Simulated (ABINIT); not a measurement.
Related calculations, starting from TiO2 (Pbcn).

```cif
data_structure
_symmetry_space_group_name_H-M 'P 1'
_symmetry_Int_Tables_number 1
_cell_length_a 4.5453
_cell_length_b 5.5196
_cell_length_c 4.9092
_cell_angle_alpha 90.000
_cell_angle_beta 90.000
_cell_angle_gamma 90.000
_cell_volume 123.16
loop_
_atom_site_label
_atom_site_type_symbol
_atom_site_fract_x
_atom_site_fract_y
_atom_site_fract_z
_atom_site_occupancy
Ti1 Ti 0.50000 0.67299 0.75000 1
Ti2 Ti 0.00000 0.82701 0.25000 1
Ti3 Ti 0.50000 0.32701 0.25000 1
Ti4 Ti 0.00000 0.17299 0.75000 1
O5 O 0.72855 0.61828 0.08135 1
O6 O 0.22855 0.88172 0.91865 1
O7 O 0.77145 0.88172 0.58135 1
O8 O 0.27145 0.61828 0.41865 1
O9 O 0.72855 0.38172 0.58135 1
O10 O 0.22855 0.11828 0.41865 1
O11 O 0.77145 0.11828 0.08135 1
O12 O 0.27145 0.38172 0.91865 1
```

The cell and positions are those that the Materials Project relaxed with its own functionals (PBE, PBE+U or r2SCAN), kept fixed. This is not the form that TiO2 usually takes at ambient conditions.

G0W0 on LDA (2×2×2 mesh, Godby-Needs plasmon pole), bands and screening cutoff raised together. Program: ABINIT 10.8.3.

| run | 1000 / bands | G0W0 gap (eV) |
| --- | --- | --- |
| 547 bands, screening to 201.4 eV | 1.828 | 4.112 |
| 392 bands, screening to 157 eV | 2.551 | 4.115 |
| 198 bands, screening to 90.6 eV | 5.051 | 4.154 |
| 147 bands, screening to 68.6 eV | 6.803 | 4.251 |
| 110 bands, screening to 50.3 eV | 9.091 | 4.480 |

Fit the values against 1000 / bands by a straight line and predict the withheld run, 280 bands, screening to 120.8 eV (1000 / bands = 3.571). How good is the prediction?

Least squares: the means are x = 5.065 and y = 4.222 eV; Σ(x − x̄)(y − ȳ) = 1.715 and Σ(x − x̄)² = 36.03, so the slope is 0.04761.

G0W0: 3.981 +0.0476 x eV, with an r.m.s. residual of 0.053 eV. It predicts 4.151 eV; the run gave 4.121 eV, a miss of −0.030 eV, 8 % of the range of the series. The form holds roughly.

With all rows in place the slope between neighbours lies between +0.00415 and +0.1001, so the series is no line and its intercept is not to be trusted; the two rows nearest to it give 4.104 eV.

Limits: not at the basis limit; coarse k mesh.

Wall times in the study that this comes from, which may hold more runs than are used here (ABINIT, LDA, TiO2, 12 atoms, cutoff 38 Ha), all on 4 MPI ranks of Arm Neoverse V1, shared host:

| run | k-mesh | bands | screening cutoff | frequencies | wall time |
| --- | --- | --- | --- | --- | --- |
| SCF | 4×4×4 | – | – | – | 4.2 min |
| states at fixed density | 2×2×2 | 601 | – | – | 19 min |
| screening | 2×2×2 | 110 | 1.9 Ha | plasmon pole | 98 s |
| G0W0 self-energy | 2×2×2 | 110 | 1.9 Ha | plasmon pole | 19 s |
| screening | 2×2×2 | 147 | 2.5 Ha | plasmon pole | 2.8 min |
| G0W0 self-energy | 2×2×2 | 147 | 2.5 Ha | plasmon pole | 32 s |
| screening | 2×2×2 | 198 | 3.3 Ha | plasmon pole | 4.6 min |
| G0W0 self-energy | 2×2×2 | 198 | 3.3 Ha | plasmon pole | 71 s |
| screening | 2×2×2 | 280 | 4.4 Ha | plasmon pole | 8.1 min |
| G0W0 self-energy | 2×2×2 | 280 | 4.4 Ha | plasmon pole | 3 min |
| screening | 2×2×2 | 392 | 5.8 Ha | plasmon pole | 14 min |
| G0W0 self-energy | 2×2×2 | 392 | 5.8 Ha | plasmon pole | 8.4 min |
| screening | 2×2×2 | 547 | 7.4 Ha | plasmon pole | 28 min |
| G0W0 self-energy | 2×2×2 | 547 | 7.4 Ha | plasmon pole | 24 min |

Each time is that of one step. Some steps read the files of earlier runs, which need not all be listed here.

[Paths, hosts, dates, memory and timing lines, banners, echoed tables and standing remarks are left out of the program output.]

[Logs are printed without paths, hosts, clocks, repeated set-up lines and the standing remarks that a program may print on its own settings, such as how far it seeks lower states.]

[Runs of the session that timed out or met a known fault of the program may be left out.]

[Hosts, paths, dates, database ids (printed as entryN), source tags and the programs' standing remarks are cut or masked in the printed files.]

[G0W0 gaps are taken among the corrected bands and points alone; a level outside them can change the order at an edge.]

[Where the unnamed code stands beside ABINIT at settings called matched, ABINIT's density can come from a denser mesh and the files from another edition; pairs whose starting gaps differed by over 0.03 eV were left out, so agreement reads better than it is.]
